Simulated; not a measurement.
# Bands by layer and vacuum level of monolayer InSe, strain +4 %, part 2 of 2

Wanted: the bands by layer, the work function or ionisation potential, and valence spectra of monolayer InSe, strain +4 %. Spin–orbit coupling is left out of the bands unless a step names it.

DFT, PBEsol, plane-wave PAW, scalar-relativistic; PAW set soft_1.

So far, gap on the k-mesh (eV): step 2 (relaxation) 0.934.

### 3. Layer-resolved bands, DOS and potential (continued)

A(k,E), middle over k along the path and E. Zero: valence-band maximum.

Values in eV⁻¹, 12 rows by 16 columns, each cell a mean:
```
0.38 0.32 0.31 0.40 0.42 0.53 0.63 0.60 0.52 0.62 0.65 0.65 0.66 0.77 0.52 0.39
0.42 0.49 0.58 0.54 0.49 0.26 0.09 0.14 0.29 0.13 0.09 0.10 0.11 0.12 0.29 0.41
0.51 0.45 0.32 0.24 0.17 0.14 0.15 0.15 0.20 0.38 0.41 0.38 0.36 0.46 0.53 0.51
0.05 0.05 0.04 0.04 0.05 0.10 0.10 0.10 0.08 0.06 0.08 0.12 0.14 0.08 0.05 0.05
0.04 0.04 0.07 0.15 0.19 0.17 0.15 0.16 0.18 0.17 0.09 0.05 0.04 0.04 0.04 0.04
0.27 0.33 0.29 0.18 0.11 0.14 0.19 0.17 0.13 0.15 0.26 0.32 0.31 0.31 0.31 0.27
0.45 0.29 0.20 0.24 0.22 0.14 0.06 0.09 0.18 0.21 0.24 0.28 0.33 0.34 0.38 0.46
0.17 0.29 0.34 0.20 0.11 0.14 0.16 0.15 0.12 0.16 0.23 0.29 0.31 0.30 0.26 0.16
0.12 0.07 0.06 0.11 0.12 0.06 0.05 0.05 0.09 0.12 0.08 0.05 0.04 0.04 0.07 0.12
0.11 0.12 0.13 0.16 0.20 0.20 0.18 0.19 0.20 0.18 0.14 0.11 0.10 0.10 0.11 0.11
0.27 0.27 0.29 0.29 0.29 0.32 0.35 0.34 0.30 0.29 0.30 0.28 0.27 0.27 0.27 0.27
0.03 0.03 0.02 0.02 0.02 0.02 0.02 0.02 0.02 0.02 0.02 0.03 0.04 0.04 0.03 0.03
```
Columns: k along the path (Å⁻¹) from 0 to 2.38; rows upwards: E (eV) from -7.21 to 4.83.

Peaks of A(k,E) at the labelled points: for each region the eleven nearest the zero at most, each over 6 % of that point's highest, and the highest may be left out; weight and spread sum the levels within three half widths or 0.3 eV, so near peaks share levels. Peaks of the spectral function, the first 40 of 68 rows:

| point | weight on | E (eV) | A (1/eV) | weight near the peak | rms spread of levels (eV) |
| --- | --- | --- | --- | --- | --- |
| K | total | -5.76 | 1.702 | 1 | 0 |
| K | total | -4.88 | 1.733 | 1 | 0 |
| K | total | -3.32 | 2.127 | 2 | 0.17 |
| K | total | -3.02 | 2.147 | 2 | 0.17 |
| K | total | -1.88 | 2.031 | 2 | 0.259 |
| K | total | -1.3 | 2.994 | 3 | 0.288 |
| K | total | 2.58 | 1.96 | 2 | 0.21 |
| K | total | 2.96 | 1.99 | 2 | 0.21 |
| K | total | 3.98 | 1.757 | 1 | 0 |
| K | top | -5.76 | 0.563 | 0.324 | 0 |
| K | top | -4.88 | 0.759 | 0.445 | 0 |
| K | top | -3.3 | 0.902 | 0.874 | 0.17 |
| K | top | -3.02 | 0.95 | 0.874 | 0.17 |
| K | top | -1.88 | 0.762 | 0.81 | 0.259 |
| K | top | -1.34 | 1.049 | 1.053 | 0.281 |
| K | top | 2.58 | 0.454 | 0.551 | 0.203 |
| K | top | 2.96 | 0.637 | 0.551 | 0.203 |
| K | top | 3.98 | 0.396 | 0.214 | 0 |
| K | middle | -5.76 | 0.542 | 0.332 | 0 |
| K | middle | -4.88 | 0.192 | 0.097 | 0 |
| K | middle | -3.32 | 0.297 | 0.229 | 0.161 |
| K | middle | -1.88 | 0.469 | 0.342 | 0.244 |
| K | middle | -1.22 | 0.964 | 0.62 | 0.059 |
| K | middle | 2.56 | 1.018 | 0.859 | 0.198 |
| K | middle | 2.94 | 0.679 | 0.859 | 0.198 |
| K | middle | 3.98 | 0.944 | 0.561 | 0 |
| Γ | total | -5.36 | 1.624 | 1 | 0 |
| Γ | total | -2.92 | 1.684 | 1 | 0 |
| Γ | total | -0.94 | 6.174 | 4 | 0.047 |
| Γ | total | -0.12 | 2.038 | 1 | 0 |
| Γ | total | 0.92 | 1.791 | 1 | 0 |
| Γ | total | 2.16 | 1.726 | 1 | 0 |
| Γ | total | 4.38 | 3.406 | 2 | 0 |
| Γ | top | -5.36 | 0.311 | 0.187 | 0 |
| Γ | top | -2.92 | 0.653 | 0.386 | 0 |
| Γ | top | -0.94 | 2.912 | 1.895 | 0.047 |
| Γ | top | -0.12 | 0.834 | 0.395 | 0 |
| Γ | top | 0.92 | 0.791 | 0.445 | 0 |
| Γ | top | 2.16 | 0.704 | 0.41 | 0 |
| Γ | top | 4.38 | 0.996 | 0.577 | 0 |

The DOS has structure finer than the step of the table below, so its rows give means over 0.5 eV, whole bins alone (the curve runs from -16.1 to 6.06 eV). Peaks (eV: height): total -13.94: 35.4, -1.74: 8.29, 2.66: 7.46, 4.86: 9.58; Se 4p -2.84: 2.47, -1.74: 6.81, 2.66: 2.88, 4.86: 1.70; In 5p -2.84: 1.46, 2.66: 1.77, 4.06: 2.45, 4.86: 5.33; Se 4s -14.24: 1.25, -11.64: 5.15; In 5s -5.74: 2.31, -4.84: 1.23, 1.96: 0.841, 2.66: 2.25.

Table of DOS by E, zero at the valence-band maximum; means over each step; values in states/eV/cell:

| E (eV) | total | Se 4p | In 5p | Se 4s | In 5s | In 4d |
| --- | --- | --- | --- | --- | --- | --- |
| -15.0 | 0 | 0 | 0 | 0 | 0 | 0 |
| -14.5 | 3.91 | 0.0127 | 0.0365 | 0.279 | 0.00598 | 3.58 |
| -14.0 | 28.5 | 0.109 | 0.0954 | 0.515 | 0.0294 | 27.8 |
| -13.5 | 7.56 | 0.0170 | 0.0121 | 0.0230 | 0.0142 | 7.49 |
| -13.0 | 0.0232 | 1.4e-4 | 4.8e-4 | 0.0162 | 0.00460 | 0.00164 |
| -12.5 | 1.30 | 0.0103 | 0.137 | 0.889 | 0.158 | 0.103 |
| -12.0 | 3.35 | 0.0212 | 0.442 | 2.31 | 0.176 | 0.398 |
| -11.5 | 3.32 | 0.00704 | 0.421 | 2.38 | 0.0530 | 0.453 |
| -11.0 | 0.00407 | 0 | 4.8e-4 | 0.00297 | 7.5e-6 | 6.0e-4 |
| -10.5 | 0 | 0 | 0 | 0 | 0 | 0 |
| -10.0 | 0 | 0 | 0 | 0 | 0 | 0 |
| -9.5 | 0 | 0 | 0 | 0 | 0 | 0 |
| -9.0 | 0 | 0 | 0 | 0 | 0 | 0 |
| -8.5 | 0 | 0 | 0 | 0 | 0 | 0 |
| -8.0 | 0 | 0 | 0 | 0 | 0 | 0 |
| -7.5 | 0 | 0 | 0 | 0 | 0 | 0 |
| -7.0 | 0 | 0 | 0 | 0 | 0 | 0 |
| -6.5 | 0 | 0 | 0 | 0 | 3.3e-6 | 0 |
| -6.0 | 0.941 | 0.313 | 0.0376 | 0.0134 | 0.568 | 0.00323 |
| -5.5 | 2.79 | 0.744 | 0.306 | 0.171 | 1.55 | 0.0111 |
| -5.0 | 1.72 | 0.764 | 0.241 | 0.0417 | 0.658 | 0.00472 |
| -4.5 | 1.06 | 0.523 | 0.119 | 0.0375 | 0.369 | 0.00461 |
| -4.0 | 0.698 | 0.341 | 0.0540 | 0.0509 | 0.243 | 0.00403 |
| -3.5 | 0.553 | 0.293 | 0.0785 | 0.0394 | 0.136 | 0.00288 |
| -3.0 | 2.08 | 1.20 | 0.600 | 0.0623 | 0.184 | 0.00877 |
| -2.5 | 3.45 | 2.25 | 1.05 | 0.0420 | 0.0663 | 0.0177 |
| -2.0 | 4.36 | 3.29 | 0.917 | 0.0360 | 0.0649 | 0.0275 |
| -1.5 | 5.08 | 4.26 | 0.653 | 0.0500 | 0.0565 | 0.0333 |
| -1.0 | 2.87 | 1.95 | 0.715 | 0.0146 | 0.143 | 0.0194 |
| -0.5 | 1.17 | 0.729 | 0.294 | 0.00933 | 0.112 | 0.00539 |
| 0.0 | 1.22 | 0.905 | 0.171 | 0.00285 | 0.111 | 0.00613 |
| 0.5 | 0.00935 | 0.00551 | 0.00146 | 5.5e-4 | 0.00164 | 0 |
| 1.0 | 0.107 | 0.0351 | 0.0231 | 0.0153 | 0.0323 | 1.1e-4 |
| 1.5 | 0.0222 | 0.00910 | 0.00380 | 0.00182 | 0.00700 | 0 |
| 2.0 | 2.36 | 0.730 | 0.742 | 0.169 | 0.616 | 0.00436 |
| 2.5 | 3.56 | 1.30 | 1.01 | 0.119 | 0.948 | 0.00945 |
| 3.0 | 1.93 | 0.498 | 0.829 | 0.0815 | 0.437 | 0.00419 |
| 3.5 | 0.552 | 0.0777 | 0.365 | 0.0350 | 0.0469 | 7.7e-4 |
| 4.0 | 2.70 | 0.446 | 1.72 | 0.148 | 0.119 | 0.00510 |
| 4.5 | 3.63 | 0.612 | 2.05 | 0.0987 | 0.243 | 0.00539 |
| 5.0 | 4.75 | 0.826 | 2.74 | 0.104 | 0.269 | 0.00667 |
| 5.5 | 1.84 | 0.125 | 0.689 | 0.00820 | 0.0575 | 0.00123 |

Simulated valence spectra by photon energy, shown to 13 eV, since a deeper line would dwarf them at some energies; the 100 % can be that line's tail at the edge; this run's widths, added to any smearing of the DOS itself: Gaussian 0.15 eV, Lorentzian 0.05 eV plus 0.05 an eV of depth. The intensity by binding energy, zero at the valence-band maximum; values in % of the maximum within 13 eV:

```
binding energy (eV)  21.2 eV  60 eV  1486.7 eV  5414.7 eV  5950 eV
                 -1    0.538  0.478      0.734      0.905    0.872
                  0     21.7   1.77       11.4       18.8     18.4
                  1     40.3   3.16       21.1       34.6     33.8
                  2     60.0   4.29       30.3       48.3     47.0
                  3     22.8   2.29       13.5       23.9     23.6
                  4     8.53   1.75       7.38       14.9     14.9
                  5     13.5   2.39       12.0       26.1     26.4
                  6     6.06   2.26       7.81       17.4     17.7
                  7    0.592   2.15       2.69       3.35     3.26
                  8    0.262   2.90       3.22       3.45     3.30
                  9    0.157   4.24       4.62       4.87     4.65
                 10    0.107   6.90       7.74       8.72     8.39
                 11        -   14.8       19.4       27.7     27.3
                 12        -   39.0       57.5       93.5     93.1
```

Maxima picked by a test of local sharpness, so broad peaks and shoulders can be missing; peaks within 0.45 eV of a curve's cut are left out. Valence peaks, by row:

| photon energy (eV) | binding energy (eV) | height (% of the maximum within 13 eV) | main shell | its share (%) |
| --- | --- | --- | --- | --- |
| 21.2 | 5.665 | 13.18 | Se 4p | 95.05 |
| 21.2 | 4.815 | 16.86 | Se 4p | 95.07 |
| 21.2 | 1.715 | 100 | Se 4p | 96.88 |
| 21.2 | 0.1153 | 25.19 | Se 4p | 96.41 |
| 60 | 13.92 | 549.6 | In 4d | 99.92 |
| 60 | 1.715 | 6.639 | Se 4p | 57.78 |
| 1487 | 13.92 | 530 | In 4d | 99.16 |
| 1487 | 11.87 | 58.21 | In 4d | 58.13 |
| 1487 | 5.565 | 15.87 | In 5s | 42.61 |
| 1487 | 4.815 | 13.59 | Se 4p | 52.16 |
| 1487 | 1.715 | 49.02 | Se 4p | 87.41 |
| 1487 | 0.9153 | 21.5 | Se 4p | 77.09 |
| 1487 | 0.1153 | 13.36 | Se 4p | 80.42 |
| 5415 | 13.92 | 422.3 | In 4d | 96.99 |
| 5415 | 11.77 | 100 | Se 4s | 70.06 |
| 5415 | 5.565 | 38.91 | In 5s | 61 |
| 5415 | 4.865 | 28.89 | In 5s | 47.92 |
| 5415 | 4.065 | 15.94 | In 5s | 39.02 |
| 5415 | 3.215 | 20.19 | Se 4p | 46.41 |
| 5415 | 2.765 | 36.57 | Se 4p | 64.87 |
| 5415 | 1.715 | 76.65 | Se 4p | 84.31 |
| 5415 | 0.9153 | 36.16 | Se 4p | 69.14 |
| 5415 | 0.1153 | 22.2 | Se 4p | 72.97 |
| 5950 | 13.92 | 387.6 | In 4d | 96.63 |
| 5950 | 11.77 | 100 | Se 4s | 72.14 |
| 5950 | 5.565 | 39.77 | In 5s | 62.47 |
| 5950 | 4.865 | 29.15 | In 5s | 49.71 |
| 5950 | 4.065 | 16.03 | In 5s | 40.61 |
| 5950 | 3.215 | 20.15 | Se 4p | 44.96 |
| 5950 | 2.765 | 35.91 | Se 4p | 63.89 |
| 5950 | 1.715 | 74.51 | Se 4p | 83.87 |
| 5950 | 0.9153 | 35.46 | Se 4p | 68.18 |
| 5950 | 0.1153 | 21.78 | Se 4p | 71.95 |

From the valence-band maximum. Planar mean, electrostatic potential against z:

```csv
z (Å),"planar mean, electrostatic potential (eV)"
0.0,5.79
0.5,5.79
1.0,5.79
1.5,5.79
2.0,5.79
2.5,5.79
3.0,5.79
3.5,5.79
4.0,5.79
4.5,5.79
5.0,5.77
5.5,5.72
6.0,5.47
6.5,4.42
7.0,0.783
7.5,-0.785
8.0,-4.35
8.5,-6.36
9.0,-5.05
9.5,-0.904
10.0,2.88
10.5,2.34
11.0,-2.40
11.5,-5.59
12.0,-6.49
12.5,-2.93
13.0,-0.518
13.5,1.88
14.0,4.89
14.5,5.58
15.0,5.74
15.5,5.78
16.0,5.79
16.5,5.79
17.0,5.79
17.5,5.79
18.0,5.79
18.5,5.79
19.0,5.79
19.5,5.79
20.0,5.79
```

Shapes are the site's partial DOS without matrix elements, which overweights lines from ligand s bands. The intensity by emission energy less the core level's binding energy, zero at the valence-band maximum; read off at these points; values in % of the unpolarised maximum:

| emission energy less the core level's binding energy (eV) | Se K-beta valence | Se K-beta valence, E along x | Se K-beta valence, E along y | Se K-beta valence, E along z | Se L3-N1 |
| --- | --- | --- | --- | --- | --- |
| -16.00 | 1.59 | 1.62 | 1.62 | 1.54 | 7.78 |
| -15.50 | 1.83 | 1.87 | 1.87 | 1.75 | 11.2 |
| -15.00 | 2.12 | 2.18 | 2.18 | 2.01 | 17.0 |
| -14.50 | 2.42 | 2.51 | 2.51 | 2.26 | 24.4 |
| -14.00 | 2.67 | 2.77 | 2.77 | 2.45 | 30.8 |
| -13.50 | 2.80 | 2.93 | 2.93 | 2.55 | 37.9 |
| -13.00 | 2.88 | 3.01 | 3.01 | 2.60 | 53.3 |
| -12.50 | 2.97 | 3.11 | 3.11 | 2.67 | 78.6 |
| -12.00 | 3.10 | 3.26 | 3.26 | 2.79 | 98.6 |
| -11.50 | 3.29 | 3.46 | 3.46 | 2.94 | 91.3 |
| -11.00 | 3.54 | 3.73 | 3.73 | 3.15 | 62.1 |
| -10.50 | 3.89 | 4.11 | 4.11 | 3.44 | 36.3 |
| -10.00 | 4.36 | 4.63 | 4.63 | 3.81 | 21.6 |
| -9.50 | 5.00 | 5.35 | 5.35 | 4.30 | 14.1 |
| -9.00 | 5.85 | 6.32 | 6.32 | 4.92 | 9.88 |
| -8.50 | 7.01 | 7.65 | 7.65 | 5.72 | 7.41 |
| -8.00 | 8.60 | 9.52 | 9.52 | 6.77 | 5.90 |
| -7.50 | 10.9 | 12.2 | 12.2 | 8.18 | 5.00 |
| -7.00 | 14.1 | 16.1 | 16.1 | 10.1 | 4.65 |
| -6.50 | 18.6 | 21.5 | 21.5 | 12.7 | 5.02 |
| -6.00 | 24.1 | 28.1 | 28.1 | 16.2 | 6.33 |
| -5.50 | 30.0 | 34.8 | 34.8 | 20.2 | 7.64 |
| -5.00 | 35.4 | 40.6 | 40.6 | 24.9 | 7.41 |
| -4.50 | 40.8 | 45.6 | 45.6 | 31.3 | 6.48 |
| -4.00 | 47.9 | 51.4 | 51.4 | 40.9 | 5.95 |
| -3.50 | 58.6 | 60.4 | 60.4 | 55.2 | 5.81 |
| -3.00 | 73.2 | 72.8 | 72.8 | 74.0 | 5.71 |
| -2.50 | 88.5 | 85.2 | 85.2 | 95.2 | 5.26 |
| -2.00 | 98.7 | 91.6 | 91.6 | 113 | 4.72 |
| -1.74 | 100.0 | 91.1 | 91.1 | 118 | 4.41 |
| -1.50 | 98.1 | 87.8 | 87.8 | 119 | 4.05 |
| -1.00 | 86.5 | 74.5 | 74.5 | 111 | 3.10 |
| -0.50 | 69.5 | 57.0 | 57.0 | 94.5 | 2.23 |
| 0.00 | 52.5 | 41.0 | 41.0 | 75.6 | 1.58 |
| 0.50 | 38.0 | 29.0 | 29.0 | 56.1 | 1.15 |
| 1.00 | 27.1 | 20.8 | 20.8 | 39.7 | 0.906 |

Table of broadened DOS, unweighted empty DOS by E, zero at the valence-band maximum; read off at these points:

```csv
E (eV),"broadened DOS, unweighted empty DOS (states/eV/cell)"
-0.94,0
-0.74,0
-0.64,0
-0.44,0
-0.24,0
-0.04,1.3e-5
0.06,7.3e-5
0.26,0.00134
0.46,0.0116
0.66,0.0475
0.76,0.0724
0.96,0.0956
1.16,0.0620
1.26,0.0462
1.46,0.117
1.66,0.561
1.86,1.50
1.96,1.96
2.16,2.44
2.36,2.80
2.56,3.64
2.66,3.83
2.86,3.09
3.06,1.72
3.26,0.774
3.36,0.598
3.56,0.935
3.76,1.80
3.86,2.20
4.06,2.69
4.26,2.97
4.46,3.68
4.56,4.33
4.76,5.51
4.96,4.77
5.16,2.63
5.26,1.91
5.46,1.73
```

Recipe: projected DOS times atomic cross section and asymmetry factor (unpolarised light, 45° from the beam), occupied states only, Fermi edge at 20 K, a Lorentzian width of 0.05 eV growing by 0.05 eV per eV of binding energy, and a resolution of 0.15 eV. Each atom is damped by exp[−depth/(λ cos θ)], θ = 0° from the normal, λ from the universal curve. Curves are cut 10 eV under the photon energy, above any shell that the free atom's threshold puts out of reach, or at the lower edge of the window: 10.7 eV at 21.2 eV, 16.2 eV at 60 eV, 16.2 eV at 1486.7 eV, 16.2 eV at 5414.7 eV and 16.2 eV at 5950 eV. Matrix elements of the solid and inelastic losses aren't modelled, nor non-dipole terms, which matter above 3 keV.

Share of each shell in the spectrum's area (%), by photon energy:

```
shell  21.2 eV  60 eV  1486.7 eV  5414.7 eV  5950 eV
Se 4s      0.0    0.5        4.7       14.0     15.3
Se 4p     95.0    0.8        8.1       12.3     12.6
In 5s      0.1    0.1        1.4        5.1      5.6
In 5p      4.9    0.1        1.0        2.4      2.5
In 4d      0.0   98.5       84.8       66.2     64.0
```

Regions along c: top from 11.5 to 16.7 Å, middle from 8.9 to 11.4 Å. The top region's edge passes close to a layer, so the weights are only a guide.

States with weight above 0.08 nearest the zero at K of the zone, within the window kept, -5.9 to 4.8 eV (levels that the program groups as degenerate share a row):

| E (eV) | weight, total | weight, top | weight, middle |
| --- | --- | --- | --- |
| -5.75 | 1.00 | 0.32 | 0.33 |
| -4.87 | 1.00 | 0.45 | 0.10 |
| -3.33 | 1.00 | 0.42 | 0.15 |
| -3.00 | 1.00 | 0.46 | 0.08 |
| -1.88 | 1.00 | 0.38 | 0.23 |
| -1.36 | 1.00 | 0.43 | 0.11 |
| -1.21 | 1.00 | 0.24 | 0.51 |
| 2.56 | 1.00 | 0.21 | 0.57 |
| 2.98 | 1.00 | 0.34 | 0.29 |
| 3.99 | 1.00 | 0.21 | 0.56 |

States with weight above 0.08 nearest the zero at Γ of the zone, within the window kept, -5.9 to 4.8 eV (levels that the program groups as degenerate share a row):

| E (eV) | weight, total | weight, top | weight, middle |
| --- | --- | --- | --- |
| -5.36 | 1.00 | 0.19 | 0.60 |
| -2.92 | 1.00 | 0.39 | 0.21 |
| -0.98 | 2.00 | 0.94 | 0.11 |
| -0.89 | 2.00 | 0.96 | 0.07 |
| -0.10 | 1.00 | 0.40 | 0.20 |
| 0.93 | 1.00 | 0.45 | 0.10 |
| 2.16 | 1.00 | 0.41 | 0.18 |
| 4.38 | 2.00 | 0.58 | 0.80 |

States with weight above 0.08 nearest the zero at M of the zone, within the window kept, -5.9 to 4.8 eV (levels that the program groups as degenerate share a row):

```
E (eV)  weight, total  weight, top  weight, middle
 -5.00           1.00         0.45            0.10
 -2.60           1.00         0.32            0.35
 -1.96           1.00         0.45            0.10
 -1.76           1.00         0.47            0.06
 -1.58           1.00         0.42            0.13
 -1.00           1.00         0.29            0.41
  2.00           1.00         0.40            0.18
  2.00           1.00         0.31            0.37
  4.12           1.00         0.34            0.28
  4.34           1.00         0.34            0.32
```

The largest force component on a free atom is 0.054 eV/Å, a little over the usual target of 0.03 eV/Å.

### 4. Outcome

```json
{
 "ionisation potential": "5.79 eV",
 "electron affinity (Kohn–Sham)": "4.86 eV"
}
```

The valence top of monolayer InSe, strain +4 % lies 5.79 eV below the vacuum and the lowest empty level 4.86 eV. The gap on the path is indirect, from a point between K and Γ to Γ. At 21.2 eV the valence spectrum has its highest listed peaks within 10.2 eV at 0.1 eV (Se 4p) and 1.7 eV (Se 4p). At 1486.7 eV the valence spectrum has its highest listed peaks within 13 eV at 1.7 eV (Se 4p) and 11.9 eV (In 4d), and the deeper In 4d line at 13.9 eV is higher still (without the spin–orbit splitting that a measurement shows). The shell named is the one with most of the intensity, cross sections included, not always the one with most states there. In the main run, from 1486.7 eV towards hard X-rays the Se 4s share grows by 11 points, as its cross section falls more slowly with photon energy than those of the shells it gains on. The strain counts from the parent's lattice, not from this functional's own. Semilocal functionals put filled localised shells such as In 4d too near the top of the filled states. Spin–orbit coupling is left out, which matters for the heavy atoms here. The affinity uses the Kohn–Sham gap, which is too small, so the true affinity is lower and the true ionisation potential usually higher.

Wall times of the underlying runs (InSe, 4 atoms, k-mesh 6×6×1, cutoff 420 eV), all on 4 threads of Intel Xeon at 2.50GHz (Skylake/Cascade Lake), shared host:

| run | level | wall time |
| --- | --- | --- |
| relaxation of atoms | PBEsol+D3(BJ) | 28 s |
| SCF, states at listed k-points and DOS | PBEsol | 30 s |

[Logs are printed without paths, hosts, clocks, repeated set-up lines and the standing remarks that a program may print on its own settings, such as how far it seeks lower states.]

[Hosts, paths, dates, database ids (printed as entryN), source tags and the programs' standing remarks are cut or masked in the printed files.]

[Maps of the electrostatic potential energy from the program leave out the sawtooth potential of an applied field or a dipole correction, so their vacuum need not be flat; work functions include it.]
